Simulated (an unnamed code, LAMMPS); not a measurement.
# Forces in rapidly quenched Si24Mg76 (at. %) (110 atoms) up the ladder of functionals

What does exact exchange change in rapidly quenched Si24Mg76 (at. %) (110 atoms)?

Main program and level: unnamed code; Kohn-Sham DFT, PBE, PAW (set soft_2), plane waves.

## Step 1: Set-up

The cell holds 110 atoms: 26 Si and 84 Mg. Cell: a = 13.636 Å, b = 13.636 Å, c = 13.636 Å, α = 90.0°, β = 90.0°, γ = 90.0°. 110 atoms (26 Si, 84 Mg) placed at random at 1.75 g/cm³, melted at 2000 K for 10 ps at fixed volume with the MEAM Al-Si-Mg-Cu-Fe potential (Jelinek et al., Phys. Rev. B 85, 245102 (2012)). Quenched from 2000 K to 300 K at 5 K/ps and zero pressure, held 5 ps.

What the set-up can't give: The quench rate of 5 K/ps is many orders above laboratory rates, so the cell is likely richer in defects and strain than a real sample. The starting topology of bonds comes from the classical model, and needn't be the one that DFT or experiment would give. The Brillouin zone is sampled at Γ only, in a cell whose shortest periodic width is 14 Å.

## Step 2: The classical run that made the cell

A classical potential makes the cell.

This step: classical MD, MEAM Al-Si-Mg-Cu-Fe potential (Jelinek et al., Phys. Rev. B 85, 245102 (2012)) (LAMMPS 22 Jul 2025 - Update 4).

The input, in.lmp:

```
# melt-quench of Si26Mg84
units metal
atom_style atomic
boundary p p p
region box block 0 13.8036 0 13.8036 0 13.8036
create_box 2 box
mass 1 28.0850   # Si
mass 2 24.3050   # Mg
create_atoms 1 random 26 119203 NULL overlap 2.07 maxtry 2000
create_atoms 2 random 84 119210 NULL overlap 2.07 maxtry 2000
pair_style meam
pair_coeff * * library.meam AlS SiS MgS CuS FeS AlSiMgCuFe.meam SiS MgS
neigh_modify delay 0 every 1 check yes
thermo_style custom step time temp pe press density
thermo_modify norm yes
timestep 0.002
thermo 100
min_style cg
minimize 1e-4 1e-4 200 2000
reset_timestep 0
velocity all create 2000 119204 mom yes dist gaussian
fix lim all nve/limit 0.05
fix lan all langevin 2000 2000 0.2 119205 zero yes
thermo 500
run 1000 post no
unfix lim
unfix lan
thermo 833
fix md all nvt temp 2000 2000 0.2
run 5000 post no
unfix md
thermo 17000
fix md all npt temp 2000 300 0.2 iso 0 0 2
run 170000 post no
unfix md
thermo 1250
fix md all npt temp 300 300 0.2 iso 0 0 2
run 2500 post no
unfix md
write_dump all custom glass.dump id type xs ys zs modify sort id
```

The run is started by

```bash
$ lmp -in in.lmp -log none -nocite
```

Numbers of over 12 decimals in the logs are rounded to 6 here.

The log of the run:

```text
LAMMPS (22 Jul 2025 - Update 4)
Created orthogonal box = (0 0 0) to (13.8036 13.8036 13.8036)
Created 26 atoms
Created 84 atoms
   Step          Time           Temp          PotEng         Press         Density
         0   0              0             -1.0020844      146625.2       1.7500184
        46   0.092          0             -2.017072       1478.9668      1.7500184
46 steps with 110 atoms
Minimization stats:
  Stopping criterion = energy tolerance
  Energy initial, next-to-last, final =
     -1.00208440246521  -2.01706423390739  -2.01707202006125
  Force two-norm initial, final = 48.721357 2.8547408
[... 14 lines left out ...]
[... 1 line left out ...]
5000 steps with 110 atoms
   Step          Time           Temp          PotEng         Press         Density
[... 12 lines left out ...]
170000 steps with 110 atoms
   Step          Time           Temp          PotEng         Press         Density
    176000   352            294.92883     -2.1493296     -2305.9065      1.8333301
    176250   352.5          302.50159     -2.1597942     -277.70273      1.8420984
    177500   355            270.41714     -2.1536738     -3129.7337      1.8303363
    178500   357            317.67984     -2.1499295     -6566.8127      1.8153491
2500 steps with 110 atoms
```

## Step 3: Plane-wave single point

This run is the reference for what follows, at a cutoff of 420 eV.

The input, input.yaml:

```yaml
crystal:
  lattice:
    - [13.63599, 0.0, 0.0]
    - [0.0, 13.63599, 0.0]
    - [0.0, 0.0, 13.63599]
  atoms:
    - { symbol: Si, position: [0.70299, 0.045, 0.03829] }
    - { symbol: Si, position: [0.53773, 0.94667, 0.84923] }
    - { symbol: Si, position: [0.44605, 0.40877, 0.16538] }
    - { symbol: Si, position: [0.35184, 0.6164, 0.62943] }
    - { symbol: Si, position: [0.47756, 0.22869, 0.5554] }
    - { symbol: Si, position: [0.765, 0.21962, 0.26229] }
    - { symbol: Si, position: [0.90295, 0.43666, 0.01339] }
    - { symbol: Si, position: [0.04866, 0.67461, 0.5215] }
    - { symbol: Si, position: [0.87662, 0.82354, 0.79554] }
    - { symbol: Si, position: [0.53225, 0.88062, 0.63955] }
    - { symbol: Si, position: [0.13887, 0.30314, 0.0497] }
    - { symbol: Si, position: [0.30474, 0.39928, 0.40933] }
    - { symbol: Si, position: [0.36729, 0.12005, 0.88693] }
    - { symbol: Si, position: [0.47177, 0.61052, 0.44209] }
    - { symbol: Si, position: [0.01741, 0.05989, 0.53934] }
    - { symbol: Si, position: [0.18335, 0.62618, 0.25424] }
    - { symbol: Si, position: [0.71443, 0.66971, 0.09547] }
    - { symbol: Si, position: [0.27922, 0.46004, 0.01815] }
    - { symbol: Si, position: [0.83112, 0.76675, 0.46373] }
    - { symbol: Si, position: [0.27295, 0.98162, 0.12809] }
    - { symbol: Si, position: [0.19675, 0.72987, 0.89082] }
    - { symbol: Si, position: [0.66243, 0.3413, 0.84846] }
    - { symbol: Si, position: [0.96564, 0.37484, 0.33002] }
    - { symbol: Si, position: [0.10192, 0.34985, 0.71437] }
    - { symbol: Si, position: [0.88258, 0.83349, 0.18659] }
    - { symbol: Si, position: [0.83083, 0.44369, 0.60706] }
    - { symbol: Mg, position: [0.75125, 0.88724, 0.62581] }
    - { symbol: Mg, position: [0.15375, 0.04683, 0.37847] }
    - { symbol: Mg, position: [0.25627, 0.39322, 0.22116] }
    - { symbol: Mg, position: [0.98619, 0.71172, 0.3223] }
    - { symbol: Mg, position: [0.73455, 0.9975, 0.83995] }
    - { symbol: Mg, position: [0.57391, 0.1564, 0.91303] }
    - { symbol: Mg, position: [0.80268, 0.41089, 0.20697] }
    - { symbol: Mg, position: [0.69899, 0.53236, 0.76638] }
    - { symbol: Mg, position: [0.20452, 0.63815, 0.06043] }
    - { symbol: Mg, position: [0.24931, 0.30917, 0.85341] }
    - { symbol: Mg, position: [0.46696, 0.26616, 0.76945] }
    - { symbol: Mg, position: [0.28659, 0.22305, 0.63079] }
    - { symbol: Mg, position: [0.4944, 0.3044, 0.36132] }
    - { symbol: Mg, position: [0.72379, 0.96761, 0.39724] }
    - { symbol: Mg, position: [0.66098, 0.76313, 0.79759] }
    - { symbol: Mg, position: [0.39476, 0.62819, 0.94196] }
    - { symbol: Mg, position: [0.58494, 0.08284, 0.66985] }
    - { symbol: Mg, position: [0.16065, 0.10518, 0.9574] }
    - { symbol: Mg, position: [0.64412, 0.34334, 0.64388] }
    - { symbol: Mg, position: [0.54674, 0.66208, 0.62785] }
    - { symbol: Mg, position: [0.7415, 0.69509, 0.28896] }
    - { symbol: Mg, position: [0.19772, 0.77016, 0.64979] }
    - { symbol: Mg, position: [0.78182, 0.34442, 0.43686] }
    - { symbol: Mg, position: [0.89483, 0.62392, 0.13717] }
    - { symbol: Mg, position: [0.92853, 0.02903, 0.7435] }
    - { symbol: Mg, position: [0.78861, 0.83989, 0.00107] }
    - { symbol: Mg, position: [0.90849, 0.47423, 0.80128] }
    - { symbol: Mg, position: [0.8702, 0.5536, 0.41529] }
    - { symbol: Mg, position: [0.80878, 0.08921, 0.55425] }
    - { symbol: Mg, position: [0.08645, 0.92041, 0.83143] }
    - { symbol: Mg, position: [0.911, 0.02053, 0.97802] }
    - { symbol: Mg, position: [0.38152, 0.80211, 0.5188] }
    - { symbol: Mg, position: [0.09401, 0.47385, 0.92469] }
    - { symbol: Mg, position: [0.32203, 0.17245, 0.42894] }
    - { symbol: Mg, position: [0.09495, 0.50187, 0.38811] }
    - { symbol: Mg, position: [0.16771, 0.16201, 0.20186] }
    - { symbol: Mg, position: [0.39976, 0.78306, 0.7721] }
    - { symbol: Mg, position: [0.53164, 0.58192, 0.0942] }
    - { symbol: Mg, position: [0.16373, 0.81235, 0.19419] }
    - { symbol: Mg, position: [0.00561, 0.78578, 0.99953] }
    - { symbol: Mg, position: [0.29856, 0.9208, 0.92366] }
    - { symbol: Mg, position: [0.34747, 0.25653, 0.06279] }
    - { symbol: Mg, position: [0.06486, 0.9814, 0.14278] }
    - { symbol: Mg, position: [0.49048, 0.40121, 0.96928] }
    - { symbol: Mg, position: [0.46898, 0.49438, 0.77097] }
    - { symbol: Mg, position: [0.45886, 0.44818, 0.53771] }
    - { symbol: Mg, position: [0.39348, 0.10963, 0.24238] }
    - { symbol: Mg, position: [0.21952, 0.01823, 0.58921] }
    - { symbol: Mg, position: [0.12749, 0.28111, 0.41575] }
    - { symbol: Mg, position: [0.93348, 0.92605, 0.36117] }
    - { symbol: Mg, position: [0.49701, 0.75715, 0.29906] }
    - { symbol: Mg, position: [0.00028, 0.25956, 0.88792] }
    [... 26 atom lines left out ...]
    - { symbol: Mg, position: [0.86835, 0.66335, 0.62961] }
    - { symbol: Mg, position: [0.6242, 0.78484, 0.46765] }
    - { symbol: Mg, position: [0.23701, 0.44541, 0.58768] }
    - { symbol: Mg, position: [0.47914, 0.01798, 0.04852] }
    - { symbol: Mg, position: [0.84244, 0.04821, 0.18564] }
    - { symbol: Mg, position: [0.6461, 0.16899, 0.45383] }
kpoints:
  mp_grid: { grid: [1, 1, 1] }
hamiltonian:
  xc: pbe
scf:
  occupations: { method: fermi_dirac, width: 0.1 }
output:
  forces: true
  stress: true
  populations: true
  dos:
    method: { smearing: { sigma: 0.08 } }
    de: 0.1
    projected: { site_lists: { Mg: [Mg], Si: [Si] } }
  eigenvalues: true
  write_density: true
  write_potential: true
  volumetric_format: npy
```

The run is started by

```bash
$ dft run input.yaml --threads 8 --pin off --max-ram 15872MiB --backend cpu --events-out ev --progress --plain --runs-dir out
```

The log of the run:

```text
Engine: dft, aarch64-unknown-linux-gnu
Pseudopotentials: kind: paw
Pseudopotential: Si, paw, valence charge 4, recommended cutoff 420 eV (normal), Si.paw
Pseudopotential: Mg, paw, valence charge 10, recommended cutoff 420 eV (normal), Mg.paw
[... 5 lines on functional and potentials left out ...]
Crystal: 110 atoms, lattice volume = 2535.479 Å³
Basis set: ecut = 420 eV, 49509 PW (Γ), exchange–correlation on 192×192×192 points (8 copies of the dense FFT grid, shifted against one another)
Bands: 582, of which v1, the nominal top of the filled ones, is band 472 counted from 1 (471 counted from 0)
Symmetry: 1 space group operations
Space group: P1 (ITA 1), of the structure as read, at distance tolerance 1.4e-4 Å
k-points: 1
[... 5 lines on functional and potentials left out ...]
Initial density: superposition of atomic densities (neutral atoms: chi_scale 0, normalization atom), corrected by the library's trained network
Initial wavefunctions: pseudopotential atomic-orbital guess
Functional: x = pbe(κ = 0.804, μ = 0.219515), c = pbe(β = 0.066725)
SCF iter   1: F=—  HF=-178114.313833 eV  |F-HF|=—  |Δ(HF+E_count)|=         —  Δρ=2.59e-3  dr2=1.26e0  ethr=1.77e-3  ⟨swp⟩=8.0  Hψ=2351  notcnv=0  defer=9
preconditioner: auto → Kerker (q_TF=auto, 2.314 Å⁻¹)  [metal: Δε(μ)=0.083 eV  Ē_g=5.502 eV  σ=0.100 eV  W_gap=0.20  n_scr=514 (ndim 8)  ℏωp=12.2 eV  f_vac=0.000  D(μ)=51.27/eV (n_scr^D=304)]
SCF iter   2: F=—  HF=-178114.252161 eV  |F-HF|=—  |Δ(HF+E_count)|=   6.17e-2  Δρ=1.74e-3  dr2=5.94e-1  ethr=1.33e-4  ⟨swp⟩=1.0  Hψ=670  notcnv=0  defer=9
SCF iter   3: F=—  HF=-178114.181356 eV  |F-HF|=—  |Δ(HF+E_count)|=   7.08e-2  Δρ=3.42e-4  dr2=8.05e-3  ethr=6.30e-5  ⟨swp⟩=2.0  Hψ=615  notcnv=0  defer=9
SCF iter   4: F=—  HF=-178114.180333 eV  |F-HF|=—  |Δ(HF+E_count)|=   1.02e-3  Δρ=1.54e-4  dr2=1.69e-3  ethr=8.53e-7  ⟨swp⟩=2.0  Hψ=699  notcnv=0  defer=9
SCF iter   5: F=—  HF=-178114.180035 eV  |F-HF|=—  |Δ(HF+E_count)|=   2.98e-4  Δρ=3.39e-5  dr2=7.34e-5  ethr=1.79e-7  ⟨swp⟩=2.0  Hψ=664  notcnv=0  defer=9
SCF iter   6: F=—  HF=-178114.180387 eV  |F-HF|=—  |Δ(HF+E_count)|=   3.52e-4  Δρ=1.25e-5  dr2=9.82e-6  ethr=7.77e-9  ⟨swp⟩=2.0  Hψ=1007  notcnv=0  defer=9
SCF iter   7: F=—  HF=-178114.180386 eV  |F-HF|=—  |Δ(HF+E_count)|=   1.11e-6  Δρ=4.38e-6  dr2=1.02e-6  ethr=1.04e-9  ⟨swp⟩=2.0  Hψ=1017  notcnv=0  defer=9
SCF iter   8: F=—  HF=-178114.180385 eV  |F-HF|=—  |Δ(HF+E_count)|=   2.09e-7  Δρ=1.54e-6  dr2=2.12e-7  ethr=1.08e-10  ⟨swp⟩=2.0  Hψ=1029  notcnv=0  defer=9
SCF iter   9: F=-178114.180385 eV  HF=-178114.180385 eV  |F-HF|=8.91e-9  |Δ(HF+E_count)|=   1.74e-8  Δρ=4.21e-7  dr2=1.63e-8  ethr=1.06e-11  ⟨swp⟩=15.0  Hψ=3672  notcnv=0
SCF 1 converged in 9 iterations: F = -178114.180385 eV  dr2 = 1.63e-8
  greatest PAW one-centre occupation: 1.000 electrons in one spin orbital (limit 2), on the Mg atom at site 50 (counted from 0), in its partial waves of l = 0
SCF converged after 9 iterations
Free energy (F): -178114.180385 eV
Harris-Foulkes:  -178114.180385 eV  (|F-HF|=8.91e-9)
Internal energy: -178112.429124 eV  (E = F + TS)
E sigma→0 (E₀):  -178113.304755 eV
Entropy (-TS):   -1.751261 eV (-15.921 meV/atom)
Fermi energy:    5.556001 eV
--- Per-component energies (eV) ---
  E_band       = -30165.313894
  E_kinetic    = 7261.825093
  E_local      = -142542.661225  (includes V_loc(G=0)·N_el)
  E_nonlocal   = 8708.709543
  E_hartree    = 51557.824047
  E_xc         = -3793.206733
  E_vxc        = -4255.503185  (∫ρ·V_xc dr)
  E_paw        = -37903.092788  (= ΣΔE_a)
  E_vpaw       = -2453.327311  (= ΣTr[D̂ρ^β])
  E_aug_tail   = -0.000060  (compensation charges beyond the density's cutoff)
  E_ewald      = -61401.827001
  E_smearing   = -1.751261  (= −TS)
  E_closure    = 0.000000  (closes the sum)
  Σ components = -178114.180385   (vs F -178114.180385, Δ=0.00e0)
--- Forces (eV/Å), atoms counted from 1 ---
  atom   1  Si     0.08836003    -0.20168543    -0.20798141
  atom   2  Si    -0.31581048    -0.26541036    -0.05459753
  atom   3  Si     0.78646728    -0.34866227    -0.18251143
  atom   4  Si     0.22928104    -0.00684990     0.14361079
  atom   5  Si     0.23271774     0.08080579     0.38307227
  atom   6  Si    -0.12804840     0.28032139     0.20929298
  atom   7  Si    -0.06040157    -0.02387592    -0.06085630
  atom   8  Si     0.11289469    -0.15731983    -0.15314241
  atom   9  Si    -0.09375484     0.06452801     0.25411849
  atom  10  Si     0.16273126    -0.21395451     0.13464548
  atom  11  Si     0.54742521     0.05766484     0.11045727
  atom  12  Si    -0.26145457    -0.22374397     0.17680631
  atom  13  Si     0.18132555     0.53433128     0.23340453
  atom  14  Si     0.55962712     1.02755624    -0.21868738
[...]
atom 109  Mg    -0.13898061    -0.08709676     0.33270614
  atom 110  Mg    -0.21386746     0.25459522    -0.33356385
  max |Σ_I F_I| component: 5.97e-6 eV/Å
--- Stress (GPa, compression-positive) ---
       -1.682967       0.460330       0.009525
        0.460330      -2.391181      -0.137191
        0.009525      -0.137191      -1.822053
  P = ⅓ Tr σ = -1.9654 GPa (-19.654 kbar)
--- Band table (eV) ---
  k-point 0: bands = ["-70.9294", "-70.9185", "-70.8810", "-70.8784", [... 566 levels ...], "9.0130", "9.0226", "9.0303", "9.1171", "9.1275", "9.1624", "9.1954", "9.2218", "9.2431", "9.2769", "9.3134", "9.3490"]
--- Löwdin populations: 110 sites ---
  site symbol       q [e]
     0     Si      5.8321
     1     Si      5.4361
     2     Si      5.7702
[...]
109     Mg      9.1931
  spilling = 0.029612 (of n_electrons = 944.000000)
```

Run time: 42 s. Hardware: 8 threads of Arm Neoverse V1, shared host; peak memory 3.7 GiB; 5.1 min of CPU time.

Numbers from this run:

* free energy: -178114.1804 eV
* free energy per atom: -1619.2198 eV/atom
* SCF cycles: 9
* pressure: -1.965 GPa
* r.m.s. force component: 0.2936 eV/Å
* longest force: 1.19 eV/Å
* Fermi energy: 5.556 eV
* levels partly filled by over 2 per cent: 21
* spilling of the projection: 0.02961

The r.m.s. force component of 0.29 eV/Å and the pressure of -2.0 GPa set the scale for the differences below.

## Step 4: Functional r2SCAN (500 eV)

The meta-GGA r2SCAN uses the kinetic energy density as well as the density and its gradient. Besides, the cutoff goes from 420 to 500 eV.

This step: Kohn-Sham DFT, r2SCAN, PAW (set soft_2), plane waves (unnamed code).

Edit input.yaml of step 3 so:

```diff
@@ -10,3 +10,3 @@
 hamiltonian:
-  xc: pbe
+  xc: r2scan
 scf:
@@ -22,4 +22 @@
   eigenvalues: true
-  write_density: true
-  write_potential: true
-  volumetric_format: npy
```

The log of the run:

```text
[...]
Crystal: 110 atoms, lattice volume = 2535.479 Å³
Basis set: ecut = 500 eV, 64373 PW (Γ), exchange–correlation on 400×400×400 points (64 copies of the dense FFT grid, shifted against one another)
Bands: 582, of which v1, the nominal top of the filled ones, is band 472 counted from 1 (471 counted from 0)
Symmetry: 1 space group operations
[...]
k-points: 1
[...]
SCF iter   1: F=—  HF=-178412.640711 eV  |F-HF|=—  |Δ(HF+E_count)|=         —  Δρ=7.17e-3  dr2=1.62e0  dr2_τ=7.87e-2  ethr=1.77e-3  ⟨swp⟩=7.0  Hψ=2302  notcnv=0  defer=17
[...]
SCF iter   9: F=—  HF=-178413.163112 eV  |F-HF|=—  |Δ(HF+E_count)|=   5.50e-7  Δρ=1.34e-6  dr2=1.14e-7  dr2_τ=5.18e-10  ethr=1.17e-10  ⟨swp⟩=2.0  Hψ=1020  notcnv=0  defer=29
SCF iter  10: F=-178413.163112 eV  HF=-178413.163112 eV  |F-HF|=4.89e-9  |Δ(HF+E_count)|=   7.22e-8  Δρ=4.99e-7  dr2=1.61e-8  dr2_τ=3.65e-11  ethr=1.06e-11  ⟨swp⟩=12.0  Hψ=2411  notcnv=0
SCF 1 converged in 10 iterations: F = -178413.163112 eV  dr2 = 1.61e-8
[...]
SCF converged after 10 iterations
Free energy (F): -178413.163112 eV
[...]
Internal energy: -178411.556941 eV  (E = F + TS)
E sigma→0 (E₀):  -178412.360027 eV
Entropy (-TS):   -1.606172 eV (-14.602 meV/atom)
Fermi energy:    5.602936 eV
[...]
Σ components = -178413.163112   (vs F -178413.163112, Δ=0.00e0)
--- Forces (eV/Å), atoms counted from 1 ---
  atom   1  Si     0.15810325    -0.22597761    -0.26307703
  atom   2  Si    -0.32259615    -0.29384728    -0.05249975
  atom   3  Si     0.86821515    -0.33843635    -0.14911451
  atom   4  Si     0.21468251    -0.03898038     0.18792120
[...]
atom 110  Mg    -0.23492846     0.26516848    -0.33353718
  max |Σ_I F_I| component: 7.99e-5 eV/Å
--- Stress (GPa, compression-positive) ---
       -2.407500       0.526146       0.021425
        0.526146      -3.230749      -0.177790
        0.021425      -0.177790      -2.616957
  P = ⅓ Tr σ = -2.7517 GPa (-27.517 kbar)
--- Band table (eV) ---
[...]
--- Löwdin populations: 110 sites ---
  site symbol       q [e]
     0     Si      5.8852
     1     Si      5.4744
     2     Si      5.8195
[...]
109     Mg      9.1576
  spilling = 0.031671 (of n_electrons = 944.000000)
```

The job ended after 87 s (8 threads; peak memory 7.2 GiB; 11 min of CPU time).

Forces differ from the reference by 35 meV/Å r.m.s., 12 % of their size; the pressure by -0.79 GPa. It took 87 s and 10 cycles; the reference's time can't be set against it, since the two runs asked for unlike analyses.

## Step 5: Functional LDA

LDA has no gradient correction and tends to overbind.

This step: Kohn-Sham DFT, LDA, PAW (set soft_2), plane waves (unnamed code).

Edit input.yaml of step 4 so:

```diff
@@ -10,3 +10,3 @@
 hamiltonian:
-  xc: r2scan
+  xc: lda
 scf:
```

The log of the run:

```text
[...]
Crystal: 110 atoms, lattice volume = 2535.479 Å³
Basis set: ecut = 420 eV, 49509 PW (Γ)
Bands: 582, of which v1, the nominal top of the filled ones, is band 472 counted from 1 (471 counted from 0)
Symmetry: 1 space group operations
[...]
k-points: 1
[...]
SCF iter   1: F=—  HF=-175542.340348 eV  |F-HF|=—  |Δ(HF+E_count)|=         —  Δρ=6.27e-3  dr2=1.74e0  ethr=1.77e-3  ⟨swp⟩=8.0  Hψ=2400  notcnv=0  defer=9
[...]
SCF iter   8: F=—  HF=-175541.835372 eV  |F-HF|=—  |Δ(HF+E_count)|=   7.68e-7  Δρ=2.31e-6  dr2=3.99e-7  ethr=3.43e-10  ⟨swp⟩=2.0  Hψ=1028  notcnv=0  defer=22
SCF iter   9: F=-175541.835372 eV  HF=-175541.835372 eV  |F-HF|=2.02e-8  |Δ(HF+E_count)|=   6.47e-8  Δρ=6.53e-7  dr2=3.61e-8  ethr=1.06e-11  ⟨swp⟩=12.0  Hψ=2627  notcnv=0
SCF 1 converged in 9 iterations: F = -175541.835372 eV  dr2 = 3.61e-8
[...]
SCF converged after 9 iterations
Free energy (F): -175541.835372 eV
[...]
Internal energy: -175540.065040 eV  (E = F + TS)
E sigma→0 (E₀):  -175540.950206 eV
Entropy (-TS):   -1.770332 eV (-16.094 meV/atom)
Fermi energy:    5.359356 eV
[...]
Σ components = -175541.835372   (vs F -175541.835372, Δ=0.00e0)
--- Forces (eV/Å), atoms counted from 1 ---
  atom   1  Si     0.10567342    -0.21000172    -0.20477927
  atom   2  Si    -0.29401954    -0.23895733    -0.06965125
  atom   3  Si     0.71799102    -0.30302601    -0.22076962
  atom   4  Si     0.22372059    -0.01861883     0.10856090
[...]
atom 110  Mg    -0.21534096     0.23393937    -0.31104506
  max |Σ_I F_I| component: 4.40e-5 eV/Å
--- Stress (GPa, compression-positive) ---
       -3.780652       0.437835      -0.027543
        0.437835      -4.398025      -0.115545
       -0.027543      -0.115545      -3.892445
  P = ⅓ Tr σ = -4.0237 GPa (-40.237 kbar)
--- Band table (eV) ---
[...]
--- Löwdin populations: 110 sites ---
  site symbol       q [e]
     0     Si      5.8098
     1     Si      5.4192
     2     Si      5.7522
[...]
109     Mg      9.2064
  spilling = 0.028892 (of n_electrons = 944.000000)
```

It took 39 s on 8 threads; peak memory 3.5 GiB; 4.8 min of CPU time.

Forces differ from the reference by 38 meV/Å r.m.s., 13 % of their size; the pressure by -2.1 GPa.

(Part 1 of 2 ends here.)

[Logs are printed without paths, hosts, clocks, repeated set-up lines and the standing remarks that a program may print on its own settings, such as how far it seeks lower states.]

[Hosts, paths, dates, database ids (printed as entryN), source tags and the programs' standing remarks are cut or masked in the printed files.]
